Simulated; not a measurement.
# A convergence test on RbCl (Fm-3m): wavefunction cutoff

Wanted: the cheapest wavefunction cutoff that holds the PBE gap of RbCl (Fm-3m).

Main program and level: unnamed code; DFT, PBE, plane waves, PAW; PAW set soft_1.

### 1. Set-up

It takes space group Fm-3m (No. 225, cubic). The conventional cell has a = 6.579 Å, b = 6.579 Å, c = 6.579 Å, α = 90.00°, β = 90.00°, γ = 90.00°. Nearest to Rb lie 6 Cl at 3.29 Å. Cl has 6 Rb at 3.29 Å nearest. Farther neighbours and most contacts between anions are not listed.

Coordinates:

```cif
data_structure
_symmetry_space_group_name_H-M 'P 1'
_symmetry_Int_Tables_number 1
_cell_length_a 4.6521
_cell_length_b 4.6521
_cell_length_c 4.6521
_cell_angle_alpha 60.000
_cell_angle_beta 60.000
_cell_angle_gamma 60.000
_cell_volume 71.19
loop_
_atom_site_label
_atom_site_type_symbol
_atom_site_fract_x
_atom_site_fract_y
_atom_site_fract_z
_atom_site_occupancy
Rb1 Rb 0.00000 0.00000 0.00000 1
Cl2 Cl 0.50000 0.50000 0.50000 1
```

The cell and positions come from the Crystallography Open Database and are kept as given unless a step says otherwise.

### 2. Wavefunction cutoff: 190 eV

The input, input.yaml:

```yaml
crystal:
  lattice:
    - [0.0, 3.2895, 3.2895]
    - [3.2895, 0.0, 3.2895]
    - [3.2895, 3.2895, 0.0]
  atoms:
    - { symbol: Rb, position: [0.0, 0.0, 0.0] }
    - { symbol: Cl, position: [0.5, 0.5, 0.5] }
kpoints:
  mp_grid: { grid: [6, 6, 6] }
  band_path:
    path:
      - [0.0, 0.0, 0.0]
      - [0.5, 0.0, 0.5]
      - [0.625, 0.25, 0.625]
      - [0.375, 0.375, 0.75]
      - [0.5, 0.5, 0.5]
      - [0.5, 0.25, 0.75]
    npoints: 1
hamiltonian:
  xc: pbe
  pseudopotentials: { kind: paw, paw: { folder: soft_1 } }
scf:
  occupations: { method: fermi_dirac, width: 0.02 }
  n_extra_bands: 4
  max_iter: 80
output:
  eigenvalues: true
basis:
  ecutwfc: 190.0
```

Run with:

```bash
$ dft run input.yaml --threads 24 --pin off --max-ram 82944MiB --backend cuda --events-out ev --progress --plain --runs-dir out --devices 1 --max-vram 78GiB
```

Numbers of over 12 decimals in the logs are rounded to 6 here.

Output:

```text
Warning: basis.ecutwfc = 190 eV is below the records' recommended 420 eV, and the density's cutoff is lower with it unless basis.ecutrho_ratio is high enough to keep the records' density cutoff: compare with a run at a higher cutoff
scf.n_extra_bands = 4 over 8 filled bands (N_el = 16.0): the run solves 12 bands
GPUs: using 1 of 1 available (devices: 1).
Engine: dft, aarch64-unknown-linux-gnu
Pseudopotentials: kind: paw
Pseudopotential: Rb, paw, valence charge 9, recommended cutoff 420 eV (normal), soft_1/Rb.paw
Pseudopotential: Cl, paw, valence charge 7, recommended cutoff 420 eV (normal), soft_1/Cl.paw
Functional definition: PBE
  parameter kappa = 0.804
  parameter beta = 0.066725
  exchange = pbe_x(kappa = kappa, mu = beta*pi^2/3)
  correlation = pbe_c(beta = beta)
device memory: the entry about to start is reckoned to put 0.6 GiB on a device that reports 180.2 GiB free (of which the cap on the GPU budget leaves the run 78.0 GiB)
GPU FFT provider: cuFFT
GPU libraries: cuBLAS 13.8.1, cuFFT 12.4.0, cuSOLVER 12.3.2
GPU matrix products: emulated (plane waves: as basis.precision tells), large ones in fixed point in workspaces of 1.00 GiB
Crystal: 2 atoms, lattice volume = 71.190 Å³
Basis set: ecut = 190 eV, 411 PW (Γ)
Bands: 12, of which v1, the nominal top of the filled ones, is band 8 counted from 1 (7 counted from 0)
Symmetry: 48 space group operations
Space group: Fm-3m (ITA 225), of the structure as read, at distance tolerance 4.1e-5 Å
k-points: 16 of 216
Non-local potential: Rb, projectors of the file, l = 0: 3, l = 1: 2, l = 2: 2
Non-local potential: Cl, projectors of the file, l = 0: 2, l = 1: 2, l = 2: 1
PAW form: soft (Blöchl's): semilocal exchange-correlation on the pseudo side does not see the compensation charge
PAW one-centre angular grid: Rb, 110 points (default); XC on 64 Gauss nodes
PAW one-centre angular grid: Cl, 110 points (default); XC on 64 Gauss nodes
Initial density: superposition of atomic densities (chi_scale 0.1, normalization cell, long waves kept (reshape's long-wave potential 0.00 eV rms))
Initial wavefunctions: pseudopotential atomic-orbital guess
GPU buffer pool allocated for 13824 grid points (all kernels)
GPU transforms: local potential and band sums: pruned to the plane-wave sphere, on 24×24×24
Functional: x = pbe(κ = 0.804, μ = 0.219515), c = pbe(β = 0.066725)
SCF iter   1: F=—  HF=-4351.120210 eV  |F-HF|=—  |Δ(HF+E_count)|=         —  Δρ=3.73e-2  dr2=1.77e0  ethr=3.10e-3  ⟨swp⟩=6.9  Hψ=1241  notcnv=0
preconditioner: auto → none  [insulator: Δε(μ)=3.628 eV  Ē_g=13.586 eV  σ=0.020 eV  W_gap=1.00  n_scr=14 (ndim 8)  ℏωp=16.5 eV  f_vac=0.000  D(μ)=0.00/eV (n_scr^D=0)  ε∞_Penn≈2.5]
SCF iter   2: F=—  HF=-4350.476153 eV  |F-HF|=—  |Δ(HF+E_count)|=   6.44e-1  Δρ=1.13e-2  dr2=1.42e-1  ethr=3.10e-3  ⟨swp⟩=3.0  Hψ=560  notcnv=0
SCF iter   3: F=—  HF=-4350.455045 eV  |F-HF|=—  |Δ(HF+E_count)|=   2.11e-2  Δρ=4.49e-3  dr2=1.55e-2  ethr=8.89e-4  ⟨swp⟩=2.0  Hψ=303  notcnv=0
SCF iter   4: F=—  HF=-4350.463093 eV  |F-HF|=—  |Δ(HF+E_count)|=   8.05e-3  Δρ=1.14e-3  dr2=8.91e-4  ethr=9.70e-5  ⟨swp⟩=2.8  Hψ=463  notcnv=0
SCF iter   5: F=—  HF=-4350.464002 eV  |F-HF|=—  |Δ(HF+E_count)|=   9.09e-4  Δρ=7.19e-5  dr2=5.68e-6  ethr=5.57e-6  ⟨swp⟩=2.1  Hψ=307  notcnv=0
SCF iter   6: F=—  HF=-4350.464096 eV  |F-HF|=—  |Δ(HF+E_count)|=   9.33e-5  Δρ=1.84e-5  dr2=4.13e-7  ethr=3.55e-8  ⟨swp⟩=2.0  Hψ=324  notcnv=0
SCF iter   7: F=-4350.464095 eV  HF=-4350.464095 eV  |F-HF|=1.56e-9  |Δ(HF+E_count)|=   1.26e-7  Δρ=2.66e-6  dr2=6.32e-9  ethr=6.25e-10  ⟨swp⟩=3.8  Hψ=738  notcnv=0
SCF 1 converged in 7 iterations: F = -4350.464095 eV  dr2 = 6.32e-9
[...]
device memory: the entry about to start is reckoned to put 1.3 GiB on a device that reports 182.5 GiB free (of which the cap on the GPU budget leaves the run 78.0 GiB)
NSCF: frozen V_eff on 6 k-points
SCF converged after 7 iterations
Free energy (F): -4350.464095 eV
Harris-Foulkes:  -4350.464095 eV  (|F-HF|=1.56e-9)
Internal energy: -4350.464095 eV  (E = F + TS)
E sigma→0 (E₀):  -4350.464095 eV
Fermi energy:    3.548574 eV
--- Per-component energies (eV) ---
  E_band       = -105.763473
  E_kinetic    = 334.174737
  E_local      = -803.832217  (includes V_loc(G=0)·N_el)
  E_nonlocal   = 217.217954
  E_hartree    = 218.266599
  E_xc         = -232.509136
  E_vxc        = -247.058359  (∫ρ·V_xc dr)
  E_paw        = -3281.246271  (= ΣΔE_a)
  E_vpaw       = -42.803827  (= ΣTr[D̂ρ^β])
  E_aug_tail   = 0.003619  (compensation charges beyond the density's cutoff)
  E_ewald      = -802.539380
  E_smearing   = -0.000000  (= −TS)
  E_closure    = 0.000000  (closes the sum)
  Σ components = -4350.464095   (vs F -4350.464095, Δ=0.00e0)
--- Band table (eV; the first three rows and the last of 16) ---
  k-point 0: bands = [... 4 lower, -6.9587, 1.0418, 1.0418, 1.0418, 6.0245, 9.0535, 9.0535, 9.0535]
  k-point 1: bands = [... 4 lower, -6.9509, 0.7815, 0.9502, 0.9502, 6.6451, 8.8785, 9.3985, 9.3985]
  k-point 2: bands = [... 4 lower, -6.9445, 0.3489, 0.7751, 0.7751, 7.9893, 8.8613, 10.3466, 10.3466]
  k-point 15: bands = [... 4 lower, -6.9778, 0.6742, 0.7435, 0.8536, 7.9507, 9.6053, 9.8596, 10.9103]
```

Wall time 1.1 s (1 × NVIDIA GB200 (shared by 2 runs) with 24 threads of Arm Neoverse V2, shared host); peak memory 0.99 GiB; 1.6 s of CPU time.

This step gave:

- gap: 4.983 eV
- valence top at: Γ
- conduction bottom at: Γ
- least direct gap: 4.983 eV

The gap is direct, at Γ.

### 3. Wavefunction cutoff: 290 eV

Changes to input.yaml since step 2:

```diff
@@ -23,3 +23,3 @@
 scf:
-  occupations: { method: fermi_dirac, width: 0.02 }
+  occupations: { method: fixed }
   n_extra_bands: 4
@@ -29,2 +29,2 @@
 basis:
-  ecutwfc: 190.0
+  ecutwfc: 290.0
```

Output:

```text
[...]
GPUs: using 1 of 1 available (devices: 1).
[...]
GPU FFT provider: cuFFT
GPU libraries: cuBLAS 13.8.1, cuFFT 12.4.0, cuSOLVER 12.3.2
[...]
Crystal: 2 atoms, lattice volume = 71.190 Å³
Basis set: ecut = 290 eV, 821 PW (Γ)
Bands: 12, of which v1, the nominal top of the filled ones, is band 8 counted from 1 (7 counted from 0)
Symmetry: 48 space group operations
[...]
E sigma→0 (E₀):  -4350.771879 eV
Fermi energy:    1.023750 eV
[...]
--- Band table (eV; the first three rows and the last of 16) ---
  k-point 0: bands = [... 4 lower, -6.9426, 1.0238, 1.0238, 1.0238, 6.0290, 9.0120, 9.0120, 9.0120]
  k-point 1: bands = [... 4 lower, -6.9357, 0.7681, 0.9345, 0.9345, 6.6501, 8.8418, 9.3562, 9.3562]
  k-point 2: bands = [... 4 lower, -6.9225, 0.3454, 0.7662, 0.7662, 7.9873, 8.8384, 10.3067, 10.3067]
  k-point 15: bands = [... 4 lower, -6.9591, 0.6654, 0.7406, 0.8468, 7.9277, 9.5834, 9.8371, 10.8675]
[key lines of the parts left out:]
SCF converged after 7 iterations
Free energy (F): -4350.771879 eV
```

Run time: 1.7 s. Hardware: 1 × NVIDIA GB200 (shared by 2 runs) with 24 threads; peak memory 0.98 GiB; 1.5 s of CPU time.

Numbers from this step:

| Quantity | Value |
| --- | --- |
| gap | 5.005 eV |
| valence top at | Γ |
| conduction bottom at | Γ |
| least direct gap | 5.005 eV |

The gap is 5.005 eV, +0.022 eV from the run before at this level.

### 4. Wavefunction cutoff: 420 eV (the default)

input.yaml, the sections that differ from step 3:

```yaml
kpoints:
  mp_grid: { grid: [6, 6, 6] }
  band_path:
    path:
      - [[0.0, 0.0, 0.0], [0.5, 0.0, 0.5], [0.625, 0.25, 0.625]]
      - [[0.375, 0.375, 0.75], [0.0, 0.0, 0.0], [0.5, 0.5, 0.5], [0.5, 0.25, 0.75], [0.5, 0.0, 0.5]]
    npoints: 10
scf:
  occupations: { method: fermi_dirac, width: 0.02 }
  n_extra_bands: 4
# crystal, hamiltonian, output: as in step 3
# basis: removed
```

Output:

```text
[...]
GPUs: using 1 of 1 available (devices: 1).
[...]
GPU FFT provider: cuFFT
GPU libraries: cuBLAS 13.8.1, cuFFT 12.4.0, cuSOLVER 12.3.2
[...]
Crystal: 2 atoms, lattice volume = 71.190 Å³
Basis set: ecut = 420 eV, 1411 PW (Γ)
Bands: 12, of which v1, the nominal top of the filled ones, is band 8 counted from 1 (7 counted from 0)
Symmetry: 48 space group operations
[...]
E sigma→0 (E₀):  -4350.772993 eV
Fermi energy:    3.542251 eV
[...]
--- Band table (eV; the first three rows and the last of 16) ---
  k-point 0: bands = [... 4 lower, -6.9427, 1.0234, 1.0234, 1.0234, 6.0279, 9.0090, 9.0090, 9.0090]
  k-point 1: bands = [... 4 lower, -6.9359, 0.7678, 0.9343, 0.9343, 6.6488, 8.8390, 9.3524, 9.3524]
  k-point 2: bands = [... 4 lower, -6.9227, 0.3451, 0.7659, 0.7659, 7.9854, 8.8358, 10.3027, 10.3027]
  k-point 15: bands = [... 4 lower, -6.9593, 0.6652, 0.7403, 0.8465, 7.9253, 9.5805, 9.8324, 10.8615]
[key lines of the parts left out:]
SCF converged after 7 iterations
Free energy (F): -4350.772993 eV
```

It took 1.6 s on 1 × NVIDIA GB200 (shared by 2 runs) with 24 threads; peak memory 0.98 GiB.

This step gave:

| Property | Result |
| --- | --- |
| gap | 5.004 eV |
| valence top at | Γ |
| conduction bottom at | Γ |
| least direct gap | 5.004 eV |

The gap is 5.004 eV, −0.001 eV from the run before at this level.

### 5. Wavefunction cutoff: 630 eV

input.yaml, the sections that differ from step 4:

```yaml
kpoints:
  mp_grid: { grid: [6, 6, 6] }
  band_path:
    path:
      - [0.0, 0.0, 0.0]
      - [0.5, 0.0, 0.5]
      - [0.625, 0.25, 0.625]
      - [0.375, 0.375, 0.75]
      - [0.5, 0.5, 0.5]
      - [0.5, 0.25, 0.75]
    npoints: 1
scf:
  occupations: { method: fixed }
  n_extra_bands: 4
  max_iter: 80
basis:
  ecutwfc: 630.0
# crystal, hamiltonian, output: as in step 4
```

Output:

```text
[...]
GPUs: using 1 of 1 available (devices: 1).
[...]
GPU FFT provider: cuFFT
GPU libraries: cuBLAS 13.8.1, cuFFT 12.4.0, cuSOLVER 12.3.2
[...]
Crystal: 2 atoms, lattice volume = 71.190 Å³
Basis set: ecut = 630 eV, 2637 PW (Γ)
Bands: 12, of which v1, the nominal top of the filled ones, is band 8 counted from 1 (7 counted from 0)
Symmetry: 48 space group operations
[...]
E sigma→0 (E₀):  -4350.773124 eV
Fermi energy:    1.023450 eV
[...]
--- Band table (eV; the first three rows and the last of 16) ---
  k-point 0: bands = [... 4 lower, -6.9426, 1.0234, 1.0234, 1.0234, 6.0279, 9.0090, 9.0090, 9.0090]
  k-point 1: bands = [... 4 lower, -6.9358, 0.7679, 0.9343, 0.9343, 6.6488, 8.8389, 9.3524, 9.3524]
  k-point 2: bands = [... 4 lower, -6.9226, 0.3452, 0.7660, 0.7660, 7.9854, 8.8357, 10.3026, 10.3026]
  k-point 15: bands = [... 4 lower, -6.9591, 0.6652, 0.7403, 0.8465, 7.9252, 9.5804, 9.8323, 10.8613]
[key lines of the parts left out:]
SCF converged after 7 iterations
Free energy (F): -4350.773124 eV
```

It took 2.4 s on 1 × NVIDIA GB200 (shared by 2 runs) with 24 threads; peak memory 0.97 GiB.

This step gave:

```
gap                  : 5.004 eV
valence top at       : Γ
conduction bottom at : Γ
least direct gap     : 5.004 eV
```

The gap is 5.004 eV, as in the run before at this level.

### 6. The series

Differences are against the last row; a negative gap means that bands overlap, and a run with a band path holds that path's time. Times are wall times on 1 × NVIDIA GB200 (shared by 2 runs) with 24 threads of Arm Neoverse V2, shared host, good to a factor of about two.

| wavefunction cutoff | gap (eV) | direct gap (eV) | gap error (eV) | energy error (meV/atom) | irreducible k | time |
| --- | --- | --- | --- | --- | --- | --- |
| 190 eV | 4.983 | 4.983 | −0.022 | +154.5 | 16 | 1.1 s |
| 290 eV | 5.005 | 5.005 | +0.001 | +0.6 | 16 | 1.7 s |
| 420 eV | 5.004 | 5.004 | +0.000 | +0.1 | 16 | 1.6 s |
| 630 eV | 5.004 | 5.004 | +0.000 | +0.0 | 16 | 2.4 s |

### 7. Results

| Item | Value |
| --- | --- |
| 190 eV | 4.983 eV |
| 290 eV | 5.005 eV |
| 420 eV | 5.004 eV |
| 630 eV | 5.004 eV |

The gap holds to 0.02 eV from 290 eV on. At 190 eV the gap is off by −0.022 eV and the energy by +155 meV/atom.

[Paths, hosts, dates, memory and timing lines, banners, echoed tables and standing remarks are left out of the program output.]

[Logs are printed without paths, hosts, clocks, repeated set-up lines and the standing remarks that a program may print on its own settings, such as how far it seeks lower states.]

[Runs of the session that timed out or met a known fault of the program may be left out.]

[Cells called generated may have been cut or substituted from an entry of the Crystallography Open Database or the Materials Project.]

[Hosts, paths, dates, database ids (printed as entryN), source tags and the programs' standing remarks are cut or masked in the printed files.]
